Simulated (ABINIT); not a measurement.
CsH (Pm-3m), treated twice.

```
Cs H
1.0
     3.81841    0.00000    0.00000
     0.00000    3.81841    0.00000
     0.00000    0.00000    3.81841
Cs H
1 1
Direct
  0.00000 0.00000 0.00000
  0.50000 0.50000 0.50000
```

The cell and positions are those that the Materials Project relaxed with its own functionals (PBE, PBE+U or r2SCAN), kept fixed. Spin-orbit coupling is left out unless a run names it.

The first (ABINIT, G0W0 on LDA, norm-conserving files, 4×4×4 mesh, 41 bands, screening to 106.1 eV, Godby-Needs plasmon pole) moved the gap on the mesh from 2.30 eV to 4.26 eV.

What gap does the second give (ABINIT, evGW0 on LDA, norm-conserving files, 4×4×4 mesh, 41 bands, screening to 106.1 eV, Godby-Needs plasmon pole, carried to self-consistency)?

4.58 eV, that is +0.32 eV from the first. Updating the levels in G widens the gap a little.

The 4×4×4 mesh is coarse for this cell, which bears on the long-range parts of exchange and screening.

The many-body steps are scalar-relativistic: spin-orbit coupling is not in them.

Wall times in the study that this comes from, which may hold more runs than are used here (ABINIT, LDA, CsH, 2 atoms, cutoff 31 Ha), all on 4 MPI ranks of Arm Neoverse N1, shared host:

| run | k-mesh | bands | screening cutoff | frequencies | runs | wall time |
| --- | --- | --- | --- | --- | --- | --- |
| SCF | 6×6×6 | – | – | – | 1 | 10 s |
| states at fixed density | 4×4×4 | 45 | – | – | 1 | 15 s |
| screening | 4×4×4 | 41 | 3.9 Ha | plasmon pole | 1 | 10 s |
| G0W0 self-energy | 4×4×4 | 41 | 3.9 Ha | plasmon pole | 1 | 8.8 s |
| evGW0 self-energy, one cycle | 4×4×4 | 41 | 3.9 Ha | plasmon pole | 4 | 60 s each |

Each time is that of one step. Some steps read the files of earlier runs, which need not all be listed here.

[Paths, hosts, dates, memory and timing lines, banners, echoed tables and standing remarks are left out of the program output.]

[Logs are printed without paths, hosts, clocks, repeated set-up lines and the standing remarks that a program may print on its own settings, such as how far it seeks lower states.]

[Runs of the session that timed out or met a known fault of the program may be left out.]

[Hosts, paths, dates, database ids (printed as entryN), source tags and the programs' standing remarks are cut or masked in the printed files.]

[G0W0 gaps are taken among the corrected bands and points alone; a level outside them can change the order at an edge.]

[Where the unnamed code stands beside ABINIT at settings called matched, ABINIT's density can come from a denser mesh and the files from another edition; pairs whose starting gaps differed by over 0.03 eV were left out, so agreement reads better than it is.]
